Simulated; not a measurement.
# ZnS (F-43m): modes against uniaxial strain along [110], part 2 of 2

Wanted: the shifts of the zone-centre modes of ZnS (F-43m) with strain.

DFT PBE, scalar-relativistic, plane waves, PAW; PAW set soft_1.

So far, highest optical mode at the zone centre (no LO-TO term) (cm⁻¹): step 4 (modes at rest) 260; step 6 (strain 4 %) 261.

The database entry behind the starting cell differs from later determinations by our own check (about 0.1 % short), so it need not match the best structure at ambient conditions.

### Step 7. Relaxation of a member: uniaxial strain of -4 % along [110] (continued)

Relaxation path:

| step | energy less that of the first step (eV) | largest force component (eV/Å) | pressure (GPa) | volume (Å³) |
| --- | --- | --- | --- | --- |
| 1 | 0.0000 | 0.0656 | 1.74 | 39.37 |
| 2 | -0.0005 | 0.0448 | 1.49 | 39.49 |
| 3 | -0.0007 | 0.0017 | 1.29 | 39.58 |
| 4 | -0.0007 | 0.0002 | 1.28 | 39.59 |
| 5* | -0.0008 | 0.0002 | 1.28 | 39.59 |

Relaxation steps marked * repeat the geometry before them on a plane-wave basis chosen anew for their cell, so energy and pressure can jump there.

Forces are held to the 4 operations that the run works with; a distortion that breaks them can't arise in this run.

| conventional cell, symmetrised | before | after | change |
| --- | --- | --- | --- |
| a (Å) | 3.695 | 3.695 | -0.0 % |
| b (Å) | 3.848 | 3.848 | -0.0 % |
| c (Å) | 5.538 | 5.568 | +0.6 % |
| volume (Å³/atom) | 19.69 | 19.79 | +0.5 % |

The relaxed structure:

```xyz
2
Lattice="-0.0539 2.6668 2.7841 2.6668 -0.0539 2.7841 2.6130 2.6130 0.0000" Properties=species:S:1:pos:R:3 pbc="T T T"
S     0.0000    0.0000    0.0197
Zn    3.9194    3.9194    4.1565
```

This step gave:

| Quantity | Value |
| --- | --- |
| pressure | 1.284 GPa |
| gap on the k-mesh | 1.886 eV |
| volume per atom | 19.79 Å³ |

The largest force component left is 0.18 meV/Å.

### Step 8. Modes of this member: uniaxial strain of -4 % along [110]

The zone-centre modes follow for uniaxial strain of -4 % along [110].

input.yaml reads:

```yaml
crystal:
  lattice:
    - [-0.05386007, 2.6668176911, 2.7841446259]
    - [2.6668176911, -0.05386007, 2.7841446259]
    - [2.612957621, 2.612957621, 0.0]
  atoms:
    - { symbol: S, position: [0.003536922, 0.003536922, -0.003536922] }
    - { symbol: Zn, position: [0.746463078, 0.746463078, 0.753536922] }
kpoints:
  mp_grid: { grid: [12, 12, 12] }
hamiltonian:
  xc: pbe
  pseudopotentials: { kind: paw, paw: { folder: soft_1 } }
scf:
  occupations: { method: fixed }
output:
  eigenvalues: true
phonons:
  method: dfpt
```

Started as:

```console
> dft run input.yaml --threads 4 --pin off --max-ram 10240MiB --backend cpu --events-out ev --progress --plain --runs-dir out
```

It took 31 s on 4 threads of Intel Xeon Platinum 8259CL at 2.50GHz (Skylake/Cascade Lake), shared host; peak memory 1 GiB.

Numbers from this step:

- sum-rule residual before enforcement: 1.09e-4 eV/Å²
- highest optical mode at the zone centre (no LO-TO term): 271.9 cm⁻¹
- lowest optical zone-centre mode: 263.0 cm⁻¹

Without the LO-TO term. Patterns of degenerate modes are one choice out of their space. The modes at Γ (shares of kinetic energy by element, %):

| mode | frequency (cm⁻¹) | symmetry | S % | Zn % |
| --- | --- | --- | --- | --- |
| 1 | 0.0 | acoustic | 33 | 67 |
| 2 | 0.0 | acoustic | 33 | 67 |
| 3 | 0.0 | acoustic | 33 | 67 |
| 4 | 263.0 | B2 | 67 | 33 |
| 5 | 268.0 | B1 | 67 | 33 |
| 6 | 271.9 | A1 | 67 | 33 |

Without the LO-TO term the lowest optical mode is real, 263 cm⁻¹, and the highest lies at 271.9 cm⁻¹.

For the highest optical mode at the zone centre (no LO-TO term), step 4 gave 260 cm⁻¹; this run, with strain -4 %, gives 272 cm⁻¹ (+5 %).

### Step 9. All members side by side

The members are set side by side, also those not shown above.

Stress is positive in compression; energies are extrapolated to zero smearing, and E0 is that at rest; the edges not held and the atoms are relaxed in each cell. State of the crystal along the series:

| strain (%) | stress along the axis (GPa) | free strain along [-110] (%) | free strain along [001] (%) | E - E0 (meV/atom) | gap on mesh (eV) |
| --- | --- | --- | --- | --- | --- |
| -4 | 3.851 | -0.04236 | 2.289 | 9.636 | 1.886 |
| -3 | 2.841 | -0.03739 | 1.729 | 5.344 | 1.927 |
| -2 | 1.864 | -0.03016 | 1.161 | 2.342 | 1.961 |
| -1 | 0.9171 | -0.01794 | 0.5848 | 0.5784 | 1.989 |
| 0 | 6.35e-5 | 0 | 0 | 0 | 2.011 |
| 1 | -0.887 | 0.02517 | -0.5936 | 0.5616 | 1.967 |
| 2 | -1.743 | 0.05484 | -1.194 | 2.205 | 1.923 |
| 3 | -2.566 | 0.08914 | -1.8 | 4.882 | 1.88 |
| 4 | -3.355 | 0.128 | -2.414 | 8.536 | 1.837 |

Without the LO-TO term; optical modes are counted from below at rest and tracked from member to member by their patterns, and modes that stay within 0.3 cm⁻¹ of each other stand once; labels, where given, are those at rest; the edges not held and the atoms are relaxed in each cell. Optical modes along the series:

| strain (%) | optical mode 1 T2, moving along [110] (cm⁻¹) | optical mode 2 T2, moving along [001] (cm⁻¹) | optical mode 3 T2, moving along [-110] (cm⁻¹) |
| --- | --- | --- | --- |
| -4 | 268 | 271.9 | 263 |
| -3 | 266.8 | 268.9 | 262 |
| -2 | 265.1 | 265.9 | 261.2 |
| -1 | 262.9 | 263 | 260.5 |
| 0 | 260.1 | 260.1 | 260.1 |
| 1 | 256.9 | 257.4 | 260 |
| 2 | 253 | 254.8 | 260 |
| 3 | 248.7 | 252.3 | 260.2 |
| 4 | 243.8 | 249.9 | 260.7 |

Value and slope at zero strain of a cubic (a lower polynomial where under five rows exist) through the rows within 2 % of rest. Slopes at rest:

| mode | frequency (cm⁻¹) | shift per percent of strain (cm⁻¹) | shift per GPa of compressive stress (cm⁻¹) |
| --- | --- | --- | --- |
| optical mode 1 T2, moving along [110] | 260.1 | -3.01 | 3.34 |
| optical mode 2 T2, moving along [001] | 260.1 | -2.77 | 3.07 |
| optical mode 3 T2, moving along [-110] | 260.1 | -0.28 | 0.31 |

### Step 10. What came out

| Item | Value |
| --- | --- |
| members | 9 |
| highest optical mode at the zone centre (no LO-TO term), at rest | 260.1 cm⁻¹ |
| Young’s modulus along [110] | 90.2 GPa |
| optical mode 1 T2, moving along [110], shift per percent | -3.01 cm⁻¹ |
| optical mode 2 T2, moving along [001], shift per percent | -2.77 cm⁻¹ |
| optical mode 3 T2, moving along [-110], shift per percent | -0.28 cm⁻¹ |

In words: The stress changes by 0.90 GPa for each percent, a Young’s modulus of 90 GPa along [110]. For each percent the free edges respond with 0.02 % along [-110] and -0.59 % along [001]. The strain lowers the symmetry: the level at 260.1 cm⁻¹ splits, into 268.0, 271.9 and 263.0 cm⁻¹ at -4 %. Within 2 % of rest optical mode 3 T2, moving along [-110] bends away from a straight line, so a single slope holds only near rest. The fastest shift in the table of slopes is -3.0 cm⁻¹ for each percent (optical mode 1 T2, moving along [110]), or 3.3 cm⁻¹ for each GPa of compressive stress. For small strain, the measured shift of a line that Raman or infrared light can see, divided by its slope, estimates the stress, if the state of stress is of this kind. For infrared-active modes these slopes hold for the transverse lines; longitudinal ones carry the field and shift otherwise. These are harmonic frequencies at zero temperature: anharmonic shifts, linewidths and thermal expansion are left out. Only the zone centre was solved, so an instability at another wavevector cannot show here.

[Logs are printed without paths, hosts, clocks, repeated set-up lines and the standing remarks that a program may print on its own settings, such as how far it seeks lower states.]

[Hosts, paths, dates, database ids (printed as entryN), source tags and the programs' standing remarks are cut or masked in the printed files.]
